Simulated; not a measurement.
# SrO (Fm-3m): V_Sr, q = −1, part 2 of 2

One charge state (−1) of a vacancy in SrO (Fm-3m), run in a cell of 54 host atoms with 1 Sr taken out.

Plane-wave PAW DFT, r2SCAN; relaxation and single points of a defect supercell at fixed charge in a uniform background.

So far: The starting structure; Relaxation, r2SCAN.

### 3. Single point on the relaxed structure

Level of this step: plane-wave PAW DFT, r2SCAN; single point of a charged defect supercell on the structure relaxed with r2SCAN; PAW set soft_1.

Defect states can disperse in a cell of this size, so the energy is taken again at a 2×2×2 shifted mesh, on the relaxed structure. This run also reports how far each state near the gap is spread, and the spin density at the nuclei.

The sampling is now a 2×2×2 shifted mesh.

qm1_M1.point/input.yaml reads:

```yaml
crystal:
  checkpoint: "../qm1_M1.relax.run"
  host: checkpoint
total_charge: -1
basis:
  ecutwfc: 500
  xc_grid: 2
hamiltonian:
  xc: r2scan
  pseudopotentials: { kind: paw, paw: { folder: soft_1 } }
kpoints:
  mp_grid: { grid: [2, 2, 2], shift: [0.5, 0.5, 0.5] }
magnetization:
  spin_polarized: true
  initial_magnetization: 1
  spin_locking: { lock_magnetization: hard }
scf:
  occupations: { method: fermi_dirac, width: 0.01 }
  max_iter: 100
output:
  forces: true
  eigenvalues: true
  charged_corrections:
    epsilon: 3.86
    static_epsilon: 21.43
    defect_position: [0.5, 0.5, 0.5]
  eigenstates: { localisation: true }
  populations: true
  efg: {}
checkpoint:
  read: "../qm1_M1.relax.run"
  write: "../qm1_M1.point.run"
  compress: false
  write_wavefunctions: false
  write_every: 100000
```

Run with:

```
dft run input.yaml --threads 8 --pin off --max-ram 15073MiB --backend cpu --events-out ev --progress --plain --runs-dir out
```

Numbers of over 12 decimals in the logs are rounded to 6 here.

What it wrote:

```text
[...]
crystal.checkpoint: the structure is that of <dir>, a `relax` run, at its step 5: its result, under r2scan at a charge of -1 e; 53 atoms read, 0 with a starting moment; crystal.structure_sha256 for this input is
Sr: output.efg is read without spin–orbit coupling, which moves field gradients at and beside such atoms by some per cent and up to a factor of two; PAW files take it under magnetization.noncollinear and magnetization.spin_orbit
[...]
Crystal: 53 atoms, lattice volume = 846.519 Å³
Basis set: ecut = 500 eV, 21595 PW (Γ), exchange–correlation on 160×160×160 points (8 copies of the dense FFT grid, shifted against one another)
Bands: 265, of which v1, the nominal top of the filled ones, is band 212 counted from 1 (211 counted from 0)
Symmetry: 1 space group operations
[...]
k-points: 4 of 8 (time reversal used)
[...]
Stability of the state it starts from, as read at its close in the collinear treatment: not read, because the mixer in use, unlike msr1, does not test its closes by its own steps (another_mixer); its run was given moments
Starting moments: Σ|m| = 1 μB on 53 of 53 sites; this step starts from the density that it was given
[...]
SCF iter  15: F=-107856.990724 eV  HF=-107856.990724 eV  |F-HF|=2.33e-10  |Δ(HF+E_count)|=   3.04e-9  Δρ=3.03e-7 (↑1.81e-7 ↓3.03e-7)  dr2=1.32e-9  dr2_τ=3.18e-11  dr2_m=1.22e-10  M=1.000 μB ∫|m|=1.194 μB  ethr=1.65e-12  ⟨swp⟩=2.9  Hψ=3682  notcnv=0
SCF 1 converged in 15 iterations: F = -107856.990724 eV  dr2 = 1.32e-9
[...]
this state was not tested for a lower state beside it, because the mixer in use, unlike msr1, does not test its closes by its own steps (another_mixer; see scf.mixing.algorithm and scf.lower_state_search)
SCF converged after 15 iterations
Magnetization: 1.0000 μB (212.0000 up, 211.0000 down)
Absolute magnetization: 1.1921 μB (∫|ρ↑−ρ↓|, with the PAW one-centre terms)
[...]
Per-site moments (μB) at R_I (Å): [(-0.000132322, 1.031433), (0.139167, 1.024993), (-0.000132444, 1.031597), [... 50 left out ...]
Free energy (F): -107856.990724 eV
[...]
Internal energy: -107856.982445 eV  (E = F + TS)
E sigma→0 (E₀):  -107856.986585 eV
Entropy (-TS):   -0.008279 eV (-0.156 meV/atom)
Fermi energy:    8.161219 (↑ 10.124346, ↓ 8.161219) eV
[...]
--- Forces (eV/Å), atoms counted from 1 ---
  atom   1  Sr    -0.00486459     0.00525984    -0.00008126
  atom   2  O     -0.00138898    -0.00196446     0.00293500
  [... 6 atoms left out ...]
  atom   9  Sr     0.00067288    -0.01053504     0.01029822
  [... 1 atom left out ...]
  atom  11  Sr    -0.00300174     0.00091149    -0.02087495
  [... 9 atoms left out ...]
  atom  21  Sr     0.00827372     0.00120521    -0.02199155
  [... 7 atoms left out ...]
  atom  29  O      0.01566767    -0.01317248     0.01146710
  [... 3 atoms left out ...]
  atom  33  O     -0.01636804     0.01057763     0.01053602
  [... 1 atom left out ...]
  atom  35  O     -0.00003716     0.01879161    -0.01752149
  [... 2 atoms left out ...]
  atom  38  Sr     0.00641633     0.02281313    -0.00026898
  [... 6 atoms left out ...]
  atom  45  O      0.00135106     0.01010904    -0.01319353
  [... 1 atom left out ...]
  atom  47  O     -0.01561339    -0.01419780     0.01604011
  [... 3 atoms left out ...]
  atom  51  O      0.01497575    -0.01103930    -0.00996885
  [... 2 atoms left out ...]
  max |Σ_I F_I| component: 5.31e-3 eV/Å
--- PAW observables at the nuclei: V_zz in 10²¹ V/m², potentials from the cell's mean, atoms counted from 1 ---
  [... 16 lines on atoms farther from the defect left out ...]
  atom   9  Sr V_zz =    -2.043845   η = 0.3684   by run symmetry: allowed
            electrostatic potential = -5512.446871 V   contact ρ = 414136.987203 e/Å³   contact ρ_s (e/Å³): all electrons -0.077318, valence -0.073900
  [... 2 lines on atoms farther from the defect left out ...]
  atom  11  Sr V_zz =    -2.094361   η = 0.2769   by run symmetry: allowed
[...]
atom  21  Sr V_zz =    -2.082805   η = 0.2825   by run symmetry: allowed
[...]
atom  29  O  V_zz =    +3.122179   η = 0.0225   by run symmetry: allowed
[...]
atom  33  O  V_zz =    +3.235069   η = 0.0213   by run symmetry: allowed
[...]
atom  35  O  V_zz =    +2.824947   η = 0.0300   by run symmetry: allowed
[...]
atom  38  Sr V_zz =    -2.096460   η = 0.2863   by run symmetry: allowed
[...]
atom  45  O  V_zz =    +2.835786   η = 0.0271   by run symmetry: allowed
[...]
atom  47  O  V_zz =    +3.198197   η = 0.0222   by run symmetry: allowed
[...]
atom  51  O  V_zz =    +3.166742   η = 0.0226   by run symmetry: allowed
[...]
--- Charged-cell corrections in eV (Makov–Payne, q = -1.000 e, ε = 3.860 of the electrons, 21.430 with the ions) ---
[...]
E_corr1          = +0.569502  (monopole, q²α_M/2εL)
  F Makov-Payne    = n/a  (the rows are of the electrons' constant alone; dft place-levels tells what screens the charge)
[...]
--- Band table (eV; the first three rows and the last of 8) ---
[...]
[... further k-points left out ...]
--- Löwdin populations: 53 sites ---
  site symbol       q [e]    m [muB]
     0     Sr      8.3215    -0.0002
     1      O      7.3283     0.1456
  [... 6 atoms left out ...]
     8     Sr      8.3134    -0.0018
  [... 1 atom left out ...]
    10     Sr      8.3137    -0.0015
  [... 9 atoms left out ...]
    20     Sr      8.3136    -0.0017
  [... 7 atoms left out ...]
    28      O      7.3235     0.1372
  [... 3 atoms left out ...]
    32      O      7.3211     0.1414
  [... 1 atom left out ...]
    34      O      7.3298     0.1260
  [... 2 atoms left out ...]
    37     Sr      8.3136    -0.0015
  [... 6 atoms left out ...]
    44      O      7.3295     0.1265
  [... 1 atom left out ...]
    46      O      7.3219     0.1401
  [... 3 atoms left out ...]
    50      O      7.3225     0.1390
  [... 2 atoms left out ...]
  spilling = 0.018283 (of n_electrons = 423.000000)
```

Elapsed: 2.3 min, on 8 threads of Arm Neoverse V2, shared host; peak memory 9.5 GiB; 16 min of CPU time.

Under r2SCAN at a 2×2×2 shifted mesh the largest force component on this structure is 0.03 eV/Å.

States next to the filling edge at the first k-point, on the run's own zero (eigenstates.tsv). The participation number counts the atoms that a state is spread over, of 53; bands count from 0.

| spin | band | energy (eV) | occupation | participation | largest share on | share |
| --- | --- | --- | --- | --- | --- | --- |
| down | 204 | 7.953 | 1.00 | 23.2 | O47 | 0.06 |
| down | 205 | 7.955 | 1.00 | 22.5 | O45 | 0.07 |
| down | 206 | 7.975 | 1.00 | 20.1 | O35 | 0.08 |
| down | 207 | 7.979 | 1.00 | 28.2 | O12 | 0.06 |
| down | 208 | 7.981 | 1.00 | 27.9 | O24 | 0.06 |
| down | 209 | 7.998 | 1.00 | 22.0 | O4 | 0.06 |
| down | 210 | 8.176 | 0.19 | 8.8 | O45 | 0.19 |
| down | 211 | 8.182 | 0.11 | 8.7 | O33 | 0.17 |
| down | 212 | 12.487 | 0.00 | 46.6 | Sr52 | 0.03 |
| down | 213 | 12.526 | 0.00 | 47.0 | Sr1 | 0.03 |
| down | 214 | 12.530 | 0.00 | 47.2 | Sr23 | 0.03 |
| up | 206 | 7.901 | 1.00 | 21.9 | O27 | 0.07 |
| up | 207 | 7.919 | 1.00 | 22.3 | O47 | 0.06 |
| up | 208 | 7.922 | 1.00 | 22.3 | O35 | 0.08 |
| up | 209 | 7.944 | 1.00 | 23.3 | O37 | 0.06 |
| up | 210 | 7.969 | 1.00 | 27.7 | O16 | 0.05 |
| up | 211 | 7.970 | 1.00 | 26.6 | O39 | 0.05 |
| up | 212 | 12.488 | 0.00 | 46.6 | Sr52 | 0.03 |
| up | 213 | 12.525 | 0.00 | 47.0 | Sr1 | 0.03 |
| up | 214 | 12.530 | 0.00 | 47.2 | Sr23 | 0.03 |
| up | 215 | 13.069 | 0.00 | 44.4 | Sr17 | 0.04 |
| up | 216 | 13.082 | 0.00 | 45.2 | Sr5 | 0.04 |

Löwdin populations of the atoms near the centre, and their excess over far atoms of the same element, which can also hold differences between inequivalent host sites (the log counts sites from 0):

| atom | distance from the centre (Å) | electrons | excess |
| --- | --- | --- | --- |
| O29 | 2.67 | 7.323 | -0.055 |
| O45 | 2.67 | 7.330 | -0.049 |
| O35 | 2.67 | 7.330 | -0.049 |
| O33 | 2.67 | 7.321 | -0.058 |
| O47 | 2.68 | 7.322 | -0.057 |
| O51 | 2.68 | 7.322 | -0.056 |
| Sr11 | 3.46 | 8.314 | -0.006 |
| Sr21 | 3.47 | 8.314 | -0.006 |

The largest moments in the atoms' spheres: O2 0.14, O33 0.13, O47 0.13, O51 0.13, O29 0.13, O45 0.12 μB.

Isotropic hyperfine couplings from the contact spin densities (Fermi contact term with core polarisation, no dipolar part), the largest:

| atom | isotope | distance from the centre (Å) | contact spin density (e/Å³) | A (MHz) |
| --- | --- | --- | --- | --- |
| O2 | 17O | 7.50 | 0.122 | -11.0 |
| O33 | 17O | 2.67 | 0.114 | -10.3 |
| O47 | 17O | 2.68 | 0.113 | -10.2 |
| O51 | 17O | 2.68 | 0.112 | -10.1 |
| O29 | 17O | 2.67 | 0.111 | -10.0 |
| O45 | 17O | 2.67 | 0.102 | -9.1 |
| O35 | 17O | 2.67 | 0.101 | -9.1 |
| Sr44 | 87Sr | 3.48 | -0.0774 | 2.2 |
| Sr9 | 87Sr | 3.47 | -0.0773 | 2.2 |
| Sr25 | 87Sr | 3.47 | -0.0744 | 2.1 |

From the caveats of place-levels on the r2SCAN run of this state at a 2×2×2 shifted mesh, each cut to its opening words:

- charge −1 (1 μB): it parts from the run at its places by a charge that spreads by about 3.3 Å along one vector (1.5 Å or more is wide), by its potential at epsilon 3.86, taken [...]
- charge −1 (1 μB): its alignment with the host at atomic sites is doubtful: the cell is too small to show whether the defect's potential has decayed: take a larger one
- charge −1 (1 μB): flagged: stability check not made

### 4. Outcome

```yaml
charge: −1
total_moment: 1.00 μB, locked in the input
energy_gained_in_the_first_finished_relaxation_of_this_state_as_set_up: 1.99 eV, from the randomly displaced start
largest_displacement_from_the_ideal_sites: 0.17 Å
atoms_nearest_to_the_centre: O 2.67, O 2.67, O 2.67, O 2.67, O 2.68, O 2.68 Å
states_at_the_filling_edge: filled in part
largest_moment_in_an_atom_s_sphere: 0.14 μB on O2; 4 others come within a tenth of that
```

At charge −1 the cell relaxes by 1.99 eV from its start (a figure that depends in part on that start) in its first finished relaxation; after the last one (r2SCAN) atoms stand up to 0.17 Å from the ideal sites. place-levels (r2SCAN) holds charge −1 at 1 μB, and puts (0/−1) at 0.14 eV and (−1/−2) at 0.42 eV above the valence top, with a gap of 3.74 eV. The energy fell by 1.987 eV from the randomly displaced start; against the sites as typed, O47 ends farthest off, by 0.17 Å, once the mean shift is taken out. Against a neutral run at the same places, place-levels reads the difference in charge as wide (3.33 Å where it is widest against the cell, wide from 1.50 Å); the carrier so read can be that of either run. Under r2SCAN at a 2×2×2 shifted mesh, some levels at the filling edge are filled in part, under a smearing of 0.01 eV. Under r2SCAN the spin or a carrier reads as spread out; as far as it is, those hyperfine couplings shrink as the cell grows and aren't those of a centre alone. Keep in mind: r2SCAN makes the gap too small and tends to spread out bound carriers.

[Logs are printed without paths, hosts, clocks, repeated set-up lines and the standing remarks that a program may print on its own settings, such as how far it seeks lower states.]

[Hosts, paths, dates, database ids (printed as entryN), source tags and the programs' standing remarks are cut or masked in the printed files.]

[A defect's name tells the site on which it was built; relaxed atoms can leave that site.]

[For some hosts the program warned that the k-mesh of the response run may be too coarse for force constants and the static dielectric constant; such warnings are not shown here.]
